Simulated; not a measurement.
## BAs (F-43m): stress along the axis against strain, fitted and tested on a withheld row

System: BAs (F-43m), 1 B and 1 As in the cell. From the study “BAs (F-43m): modes against uniaxial strain along [110]”.

Method: DFT LDA, scalar-relativistic, plane waves, PAW; PAW set soft_1. Settings shared by all rows: cutoff 420 eV. The PAW files were made for PBE; the program adapts parts of them to the functional of the run, but their partial waves stay those of PBE, an approximation that was not tested in this session. Only the zone centre was solved, so an instability at another wavevector cannot show here.

Stress is positive in compression; energies are extrapolated to zero smearing, and E0 is that at rest; the edges not held and the atoms are relaxed in each cell.

The table, with one value held back:

| strain (%) | stress along the axis (GPa) |
| --- | --- |
| -4 | 14.36 |
| -3 | 10.46 |
| -2 | 6.78 |
| -1 | 3.29 |
| 0 | 0.01 |
| 1 | -3.09 |
| 2 | ? |
| 3 | -8.75 |
| 4 | -11.32 |

Q: Choose a law, fit it, and give the withheld stress along the axis (strain = 2 %).

**Law.** Hooke's law makes the stress proportional to the strain at first, and higher-order elasticity bends the line, so a cubic is fitted; stress is positive in compression. In symbols, σ = c0 + c1 x + c2 x² + c3 x³, x in %, with stress along the axis in GPa.

**Fit.** Least squares on 8 rows gives c0 = 0.0071597, c1 = -3.1911, c2 = 0.094483 and c3 = -0.0011823.

```
strain (%)  computed      fit  computed − fit
        -4     14.36   14.359           0.001
        -3     10.46   10.463          -0.003
        -2      6.78    6.777           0.003
        -1      3.29    3.294          -0.004
         0      0.01    0.007           0.003
         1     -3.09   -3.091           0.001
         3     -8.75   -8.748          -0.002
         4    -11.32  -11.321           0.001
```

The slope at zero strain gives a Young’s modulus of −100 c1 = 319 GPa along [110].

**Prediction.** At strain = 2 % the law predicts -6.007 GPa. The computed value is -6.01 GPa, within one unit of its last digit of the prediction. The row lies between fitted rows, so this is an interpolation. The miss is of the size of the rounding of the printed values.

Measured cost of this study's runs, whether or not they are used above (LDA, BAs, 2 atoms, cutoff 420 eV), all on 4 threads of Arm Neoverse V2, shared host:

| run | k-mesh | runs | wall time |
| --- | --- | --- | --- |
| cell relaxation | 10×10×10 | 1 | 2.3 s |
| cell relaxation | 12×12×12 | 9 | 2.1 to 11 s each |
| DFPT phonons | 12×12×12 | 9 | 15 to 18 s each |

[Logs are printed without paths, hosts, clocks, repeated set-up lines and the standing remarks that a program may print on its own settings, such as how far it seeks lower states.]

[Hosts, paths, dates, database ids (printed as entryN), source tags and the programs' standing remarks are cut or masked in the printed files.]
